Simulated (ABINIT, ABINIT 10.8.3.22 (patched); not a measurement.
**K2S (Fm-3m): changed settings of a GW run in ABINIT**

What do changed inputs do to GW on K2S (Fm-3m)?

Main program and level: ABINIT 10.8.3.22 (patched build); LDA and many-body steps on it, plane waves.

Most raw output is cut from this account.

## (1) The structure

It takes space group Fm-3m (No. 225, cubic). The conventional cell has a = 7.391 Å, b = 7.391 Å, c = 7.391 Å, α = 90.00°, β = 90.00°, γ = 90.00°. Nearest to K lie 4 S at 3.20 Å. Nearest to S lie 8 K at 3.20 Å. Farther neighbours and most contacts between anions are not listed.

The cell and positions come from the Crystallography Open Database and are kept as given unless a step says otherwise.

## (2) Screening, 2×2×2 mesh, 88 bands, screening to 122.5 eV

This step: ABINIT 10.8.3.22 (patched build); RPA screening on LDA, plane waves, norm-conserving pseudopotentials.

The RPA dielectric matrix is built and inverted for each q.

The input, run.abi:

```
acell 3*1.0 Angstrom
rprim 
  -0.000000000000 3.695500000000 3.695500000000
  3.695500000000 -0.000000000000 3.695500000000
  3.695500000000 3.695500000000 -0.000000000000
ntypat 2
znucl 19 16
natom 3
typat 1 1 2
xred 
  0.250000000000 0.250000000000 0.250000000000
  0.750000000000 0.750000000000 0.750000000000
  0.000000000000 0.000000000000 0.000000000000
pp_dirpath "pseudos"
pseudos "K.upf, S.upf"
ecut 32
ngkpt 2 2 2
nshiftk 1
shiftk 0 0 0
kptopt 1
chksymbreak 0
istwfk *1
occopt 1
irdwfk 1
optdriver 3
nband 88
ecuteps 4.5
inclvkb 2
awtr 1
symchi 1
indata_prefix "in"
outdata_prefix "out"
tmpdata_prefix "tmp"
```

The run is started by

```console
$ abinit run.abi > log
```

Wall time 14 s (1 MPI rank of Arm Neoverse V2, shared host); peak memory 0.31 GiB.

Numbers from this step:

```
ε∞ with local fields, on this mesh, along the program's q direction : 3.857
the same without local fields                                       : 4.695
plasma frequency                                                    : 18.11 eV
plane waves in the screening matrix                                 : 331
```

Local fields lower ε∞ by 18 %. On a Γ-centred mesh this coarse the value itself is usually too large, while a short band sum pulls it down.

## (3) Base

The self-energy is evaluated for the states that the input lists, and the levels follow from it, in one-shot runs by the linearised quasiparticle equation.

This step: G0W0 on LDA, plane waves, norm-conserving pseudopotentials.

Changes to run.abi since step 2:

```diff
@@ -24,8 +24,17 @@
 irdwfk 1
-optdriver 3
+optdriver 4
 nband 88
+gwcalctyp 0
+ecutsigx 32
+symsigma 1
+nkptgw 2
+kptgw 
+  0.5000000000 0.5000000000 0.0000000000
+  0.0000000000 0.0000000000 0.0000000000
+bdgw 
+  11 14
+  10 15
 ecuteps 4.5
-inclvkb 2
-awtr 1
-symchi 1
+irdscr 1
+ppmodel 1
 indata_prefix "in"
```

The run is started by

```console
$ abinit run.abi > log
```

The job ended after 16 s (1 MPI rank; peak memory 0.34 GiB).

This step gave:

* G0W0 gap on the points computed: 3.783 eV
* starting gap on the mesh: 2.119 eV
* k of the valence top: 0.5, 0.5, 0
* k of the conduction bottom: 0, 0, 0
* Z at the valence top: 0.779
* Z at the conduction bottom: 0.834
* least direct G0W0 gap on the computed points: 3.955 eV

The gap on the mesh goes from 2.12 eV to 3.78 eV, a correction of +1.66 eV.

## (4) Coulomb singularity

Changes to run.abi since step 3:

```diff
@@ -39,2 +39,3 @@
 ppmodel 1
+gw_icutcoul 3
 indata_prefix "in"
```

The run is started by

```console
$ abinit run.abi > log
```

Run time: 16 s. Hardware: 1 MPI rank; peak memory 0.34 GiB.

This step gave:

```yaml
g0w0_gap_on_the_points_computed: 3.771 eV
starting_gap_on_the_mesh: 2.119 eV
k_of_the_valence_top: 0.5, 0.5, 0
k_of_the_conduction_bottom: 0, 0, 0
z_at_the_valence_top: 0.78
z_at_the_conduction_bottom: 0.836
least_direct_g0w0_gap_on_the_computed_points: 3.942 eV
```

Against G0W0 in ABINIT (2×2×2 mesh, 88 bands, screening to 122.5 eV, Godby-Needs plasmon pole), the gap moves by −0.012 eV.

## (5) The runs together

Times are wall times on 1 MPI rank of Arm Neoverse V2, shared host, good to a factor of about two. A run's time includes the screening step that it read.

```csv
run,mesh,bands,screening cutoff (eV),DFT gap (eV),gap on the mesh (eV),direct (eV),ε∞ used,time
base,2×2×2,88,122.5,2.119,3.783,3.955,3.86,30 s
Coulomb singularity,2×2×2,88,122.5,2.119,3.771,3.942,3.86,30 s
```

## (6) Summary of results

| Property | Result |
| --- | --- |
| base | 3.783 eV |
| Coulomb singularity | 3.771 eV |
| known limits | not at the basis limit; coarse k mesh |

Coulomb singularity: −0.012 eV against base (keys changed: gw_icutcoul). Bands and cutoff are finite, so the gap is not at the basis limit. The miss can reach some tenths of an eV and take either sign; the mesh is an error of its own. In the G0W0 runs levels were corrected at 2 k points alone, so a gap called «on the mesh» is the least over those, and an edge elsewhere would be missed. The 2×2×2 mesh is coarse for this cell, which bears on the long-range parts of exchange and screening.

[Paths, hosts, dates, memory and timing lines, banners, echoed tables and standing remarks are left out of the program output.]

[Logs are printed without paths, hosts, clocks, repeated set-up lines and the standing remarks that a program may print on its own settings, such as how far it seeks lower states.]

[Runs of the session that timed out or met a known fault of the program may be left out.]

[Hosts, paths, dates, database ids (printed as entryN), source tags and the programs' standing remarks are cut or masked in the printed files.]

[G0W0 gaps are taken among the corrected bands and points alone; a level outside them can change the order at an edge.]

[Where the unnamed code stands beside ABINIT at settings called matched, ABINIT's density can come from a denser mesh and the files from another edition; pairs whose starting gaps differed by over 0.03 eV were left out, so agreement reads better than it is.]
